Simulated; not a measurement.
# Preparing Ge3N4 (P6_3/m) as a host crystal, part 2 of 2

Aim: the runs on the perfect crystal Ge3N4 (P6_3/m) that a defect calculation needs first.

Plane-wave PAW DFT, PBEsol; relaxation of the host's cell and atoms (the session's first sound run).

So far: The starting structure; Host cell relaxation. The relaxed cell has a = 8.056, c = 3.085 Å (conventional setting).

In doubt: the program warns that the response may not be converged on this k-mesh, which bears on dielectric and field responses.

### 3. Dielectric tensors of the host

The response to a uniform electric field gives the electronic dielectric tensor.

This step: plane-wave PAW DFPT, PBEsol; dielectric tensors, Born charges and zone-centre modes of the host.

eps/input.yaml reads:

```yaml
crystal:
  lattice:
    - [8.0562899908, -2.89e-08, 0.0]
    - [-4.0281449704, 6.9769518067, 0.0]
    - [0.0, 0.0, 3.0846826918]
  atoms:
    - { symbol: Ge, position: [0.8306031434, 0.2371952154, 0.75] }
    - { symbol: Ge, position: [0.593407928, 0.8306031434, 0.25] }
    - { symbol: Ge, position: [0.2371952154, 0.406592072, 0.25] }
    - { symbol: Ge, position: [0.7628047846, 0.593407928, 0.75] }
    - { symbol: Ge, position: [0.406592072, 0.1693968566, 0.75] }
    - { symbol: Ge, position: [0.1693968566, 0.7628047846, 0.25] }
    - { symbol: "N", position: [0.6666666667, 0.3333333333, 0.75] }
    - { symbol: "N", position: [0.3333333333, 0.6666666667, 0.25] }
    - { symbol: "N", position: [0.6696234675, 0.9742469158, 0.75] }
    - { symbol: "N", position: [0.6953765517, 0.6696234675, 0.25] }
    - { symbol: "N", position: [0.9742469158, 0.3046234483, 0.25] }
    - { symbol: "N", position: [0.0257530842, 0.6953765517, 0.75] }
    - { symbol: "N", position: [0.3303765325, 0.0257530842, 0.25] }
    - { symbol: "N", position: [0.3046234483, 0.3303765325, 0.75] }
basis:
  ecutwfc: 420
hamiltonian:
  xc: pbesol
kpoints:
  mp_grid: { grid: [4, 4, 8] }
scf:
  occupations: { method: fixed }
  max_iter: 100
phonons:
  method: dfpt
  dielectric: true
  rigid_motions: translations
```

Command:

```console
dft run input.yaml --threads 4 --pin off --max-ram 6594MiB --backend cpu --events-out ev --progress --plain --runs-dir out
```

Numbers of over 12 decimals in the logs are rounded to 6 here.

Log:

```text
[...]
Crystal: 14 atoms, lattice volume = 173.385 Å³
Basis set: ecut = 420 eV, 3377 PW (Γ), exchange–correlation on 108×108×48 points (8 copies of the dense FFT grid, shifted against one another)
Bands: 76, of which v1, the nominal top of the filled ones, is band 62 counted from 1 (61 counted from 0)
Symmetry: 12 space group operations
k-points: 68 of 128 (irreducible under 1 space group operation, time reversal used)
[...]
SCF iter   1: F=—  HF=-28550.988223 eV  |F-HF|=—  |Δ(HF+E_count)|=         —  Δρ=1.02e-2  dr2=1.74e-1  ethr=1.77e-3  ⟨swp⟩=5.0  Hψ=17651  notcnv=0  defer=780
[...]
SCF iter  11: F=-28550.933658 eV  HF=-28550.933658 eV  |F-HF|=0.00e0  |Δ(HF+E_count)|=  2.44e-10  Δρ=3.95e-8  dr2=2.17e-12  ethr=1.00e-12  ⟨swp⟩=13.9  Hψ=30756  notcnv=0
SCF 1 converged in 11 iterations: F = -28550.933658 eV  dr2 = 2.17e-12
[...]
NSCF: frozen V_eff on 2 k-points
DFPT response loops at Γ: preconditioner auto → Resta (q_TF=auto, 2.580 Å⁻¹)  ε∞=5.4 (no band partly filled); β = 1.00, the filter's whole step (`scf.mixing.beta` (0.50) is not read by the response loops at its default; [...]
── the response to a field inside a basis, on 6×6×12 k-points: an SCF that follows is theirs, and a resumed run solves both again ──
Bands: 63, of which v1, the nominal top of the filled ones, is band 62 counted from 1 (61 counted from 0)
k-points: 108 of 432 (irreducible under 4 space group operations)
[...]
Eigensolver: Dense (108 Hₖ)
SCF iter   1: F=—  HF=-28550.460306 eV  |F-HF|=—  |Δ(HF+E_count)|=         —  Δρ=8.07e-4  dr2=2.18e-4  ethr=1.00e-1
[...]
SCF iter   6: F=-28550.460362 eV  HF=-28550.460362 eV  |F-HF|=8.36e-9  |Δ(HF+E_count)|=   2.65e-8  Δρ=2.76e-6  dr2=1.91e-8  ethr=1.29e-10
SCF 1 converged in 6 iterations: F = -28550.460362 eV  dr2 = 1.91e-8
[...]
WARN: field response: ε∞ stands inside a basis, on 6×6×12 points; [...]
SCF converged after 11 iterations
Free energy (F): -28550.933658 eV
[...]
Internal energy: -28550.933658 eV  (E = F + TS)
E sigma→0 (E₀):  -28550.933658 eV
Fermi energy:    8.740222 eV
[...]
--- Band table (eV; the first three rows and the last of 68) ---
[...]
[... further k-points left out ...]
--- Phonons (Γ-DFPT): 8 representative perturbations + reference, on 68 of 128 k-points (Σ response iterations 36) ---
  k mesh reduced under 1 symmetry operation, with k and −k counted as one. Each operation leaves every solved perturbation unchanged. A smaller set is not considered because the run solves the response to a homogeneous field
  ASR residual: 7.404e-5 → 0.000e0 eV/Å²; symmetrization residual: 1.242e-5 eV/Å²
  ASR residual per site (eV/Å²): 1.64e-5 2.05e-5 2.32e-5 2.32e-5 2.05e-5 1.64e-5 1.67e-5 1.67e-5 7.40e-5 6.22e-5 5.64e-5 5.64e-5 7.40e-5 6.22e-5
  Γ frequencies (cm⁻¹): 0.00 0.00 0.00 105.00 111.27 111.27 125.56 125.56 138.91 163.49 164.11 164.11 211.23 220.60 260.18 260.18 268.45 268.45 302.79 308.77 325.19 325.19 365.05 365.05 365.58 423.77 711.41 729.12 729.12 741.44 741.44 744.91 744.91 758.47 [...]
  ε∞ (high-frequency dielectric tensor):
        5.146083    -0.000000     0.000000
        0.000000     5.146083     0.000000
        0.000000     0.000000     5.265267
  ε⁰ (static dielectric tensor: ions relaxed, cell fixed):
       10.282554    -0.000000     0.000000
       -0.000000    10.282554     0.000000
        0.000000     0.000000    10.050322
  ε⁰ − ε∞ (ionic part):
        5.136472    -0.000000     0.000000
       -0.000000     5.136472     0.000000
        0.000000     0.000000     4.785055
  softest optical mode at Γ: 105.00 cm⁻¹; the repairs (sum rule, projections) moved no ω² at Γ by more than (3.41 cm⁻¹)²
  Born effective charges Z* (e; rows j = field, columns β = displacement):
    site 0:
         3.19582    0.03013    0.00000
         0.01502    3.62230    0.00000
         0.00000    0.00000    3.39966
    site 1:
         3.49612   -0.18841    0.00000
        -0.20352    3.32199    0.00000
         0.00000    0.00000    3.39966
    site 2:
         3.53523    0.18094    0.00000
         0.16583    3.28288    0.00000
         0.00000    0.00000    3.39966
    site 3:
         3.53523    0.18094    0.00000
         0.16583    3.28288    0.00000
         0.00000    0.00000    3.39966
    site 4:
         3.49612   -0.18841    0.00000
        -0.20352    3.32199    0.00000
         0.00000    0.00000    3.39966
    site 5:
         3.19582    0.03013    0.00000
         0.01502    3.62230    0.00000
         0.00000    0.00000    3.39966
    site 6:
        -3.01317    0.02129    0.00000
        -0.02129   -3.01317    0.00000
         0.00000    0.00000   -1.58566
    site 7:
        -3.01317    0.02129    0.00000
        -0.02129   -3.01317    0.00000
         0.00000    0.00000   -1.58566
    site 8:
        -1.51302   -0.03754    0.00000
        -0.00823   -3.29632    0.00000
         0.00000    0.00000   -2.87111
    site 9:
        -2.83067    0.76898    0.00000
         0.79828   -1.97866    0.00000
         0.00000    0.00000   -2.87111
    site 10:
        -2.87031   -0.77540    0.00000
        -0.74610   -1.93903    0.00000
         0.00000    0.00000   -2.87111
    site 11:
        -2.87031   -0.77540    0.00000
        -0.74610   -1.93903    0.00000
         0.00000    0.00000   -2.87111
    site 12:
        -1.51302   -0.03754    0.00000
        -0.00823   -3.29632    0.00000
         0.00000    0.00000   -2.87111
    site 13:
        -2.83067    0.76898    0.00000
         0.79828   -1.97866    0.00000
         0.00000    0.00000   -2.87111
  Z* charge neutrality: 3.481e-2 e pre-enforcement
  solved inside a basis spanned on kpoints, on 6×6×12 k-points, taken by the longest dipole's decay: ε∞ is read to err by 3.7e-2, Z* by 9.3e-2 e (field_mesh: kpoints solves on kpoints); Z* is corrected for what the basis lacks
  optical modes at Γ without the LO–TO term, one row a degenerate level:
      ω (cm⁻¹)  modes    IR ((D/Å)²/amu)
        105.00      1             0.0000
        111.27      2             0.0000
        125.56      2             0.0000
        138.91      1             0.0000
        163.49      1             0.0000
        164.11      2             0.0000
        211.23      1             8.2274
        220.60      1             0.0000
        260.18      2            20.7849
        268.45      2             0.0000
        302.79      1             0.0000
        308.77      1             0.0000
        325.19      2            18.8986
        365.05      2             0.0000
        365.58      1             0.0000
        423.77      1             0.0000
        711.41      1           103.5472
        729.12      2             0.0000
        741.44      2             0.0000
        744.91      2           191.8990
        758.47      1             0.0000
        782.78      1             0.0000
        793.56      2             0.0000
        876.01      2             0.0000
        878.90      2             2.7308
        890.15      1             0.0000
  optical modes at Γ + LO–TO along q̂ = [1.0000, 0.0000, 0.0000]:
      ω (cm⁻¹)  modes    IR ((D/Å)²/amu)
        105.00      1             0.0000
        111.27      2             0.0000
        125.56      2             0.0000
        138.91      1             0.0000
        163.49      1             0.0000
        164.11      2             0.0000
        211.23      1             8.2274
        220.60      1             0.0000
        260.18      1            10.3924
        268.45      2             0.0000
        280.06      1             1.6960
        302.79      1             0.0000
        308.77      1             0.0000
        325.19      1             9.4493
        355.00      1             6.5886
        365.05      2             0.0000
        365.58      1             0.0000
        423.77      1             0.0000
        711.41      1           103.5472
        729.12      2             0.0000
        741.44      2             0.0000
        744.91      1            95.9495
        758.47      1             0.0000
        782.78      1             0.0000
        793.56      2             0.0000
        869.89      1            22.1454
        876.01      2             0.0000
        878.90      1             1.3654
        890.15      1             0.0000
        905.36      1            86.7266
  optical modes at Γ + LO–TO along q̂ = [0.0000, 1.0000, 0.0000]:
      ω (cm⁻¹)  modes    IR ((D/Å)²/amu)
        105.00      1             0.0000
        111.27      2             0.0000
        125.56      2             0.0000
        138.91      1             0.0000
        163.49      1             0.0000
        164.11      2             0.0000
        211.23      1             8.2274
        220.60      1             0.0000
        260.18      1            10.3924
        268.45      2             0.0000
        280.06      1             1.6960
        302.79      1             0.0000
        308.77      1             0.0000
        325.19      1             9.4493
        355.00      1             6.5886
        365.05      2             0.0000
        365.58      1             0.0000
        423.77      1             0.0000
        711.41      1           103.5472
        729.12      2             0.0000
        741.44      2             0.0000
        744.91      1            95.9495
        758.47      1             0.0000
        782.78      1             0.0000
        793.56      2             0.0000
        869.89      1            22.1454
        876.01      2             0.0000
        878.90      1             1.3654
        890.15      1             0.0000
        905.36      1            86.7266
  optical modes at Γ + LO–TO along q̂ = [0.0000, 0.0000, 1.0000]:
      ω (cm⁻¹)  modes    IR ((D/Å)²/amu)
        105.00      1             0.0000
        111.27      2             0.0000
        125.56      2             0.0000
        138.91      1             0.0000
        163.49      1             0.0000
        164.11      2             0.0000
        220.60      1             0.0000
        238.98      1             3.4411
        260.18      2            20.7849
        268.45      2             0.0000
        302.79      1             0.0000
        308.77      1             0.0000
        325.19      2            18.8986
        365.05      2             0.0000
        365.58      1             0.0000
        423.77      1             0.0000
        729.12      2             0.0000
        741.44      2             0.0000
        744.91      2           191.8990
        758.47      1             0.0000
        782.78      1             0.0000
        793.56      2             0.0000
        868.76      1           108.3335
        876.01      2             0.0000
        878.90      2             2.7308
        890.15      1             0.0000
```

Elapsed: 11 min, on 4 threads of Arm Neoverse V1, shared host; peak memory 3.7 GiB.

The column dr2 measures how far the density is from self-consistency, as an energy; F and HF (Harris–Foulkes) agree once it is small.

Electronic dielectric tensor:

```
5.15 0.00 0.00
0.00 5.15 0.00
0.00 0.00 5.27
```

Static dielectric tensor:

```
10.28  0.00  0.00
 0.00 10.28  0.00
 0.00  0.00 10.05
```

The principal values of the electronic dielectric tensor are 5.15, 5.15 and 5.27. The principal values of the static dielectric tensor are 10.05, 10.28 and 10.28.

### 4. Outcome

| Quantity | Value |
| --- | --- |
| primitive cell vectors, lengths | 8.056, 8.056, 3.085 Å |
| electronic dielectric constant | principal values (5.15, 5.15, 5.27) |
| static dielectric constant | principal values (10.05, 10.28, 10.28) |
| gap on the k-mesh of the response run (PBEsol) | 2.09 eV |

**Reading.** The k-mesh can miss the band edges, so this gap is an upper bound at this level. All at zero temperature.

[Logs are printed without paths, hosts, clocks, repeated set-up lines and the standing remarks that a program may print on its own settings, such as how far it seeks lower states.]

[Hosts, paths, dates, database ids (printed as entryN), source tags and the programs' standing remarks are cut or masked in the printed files.]

[Runs of the host that timed out are not shown.]

[For some hosts the program warned that the k-mesh of the response run may be too coarse for force constants and the static dielectric constant; such warnings are not always shown.]
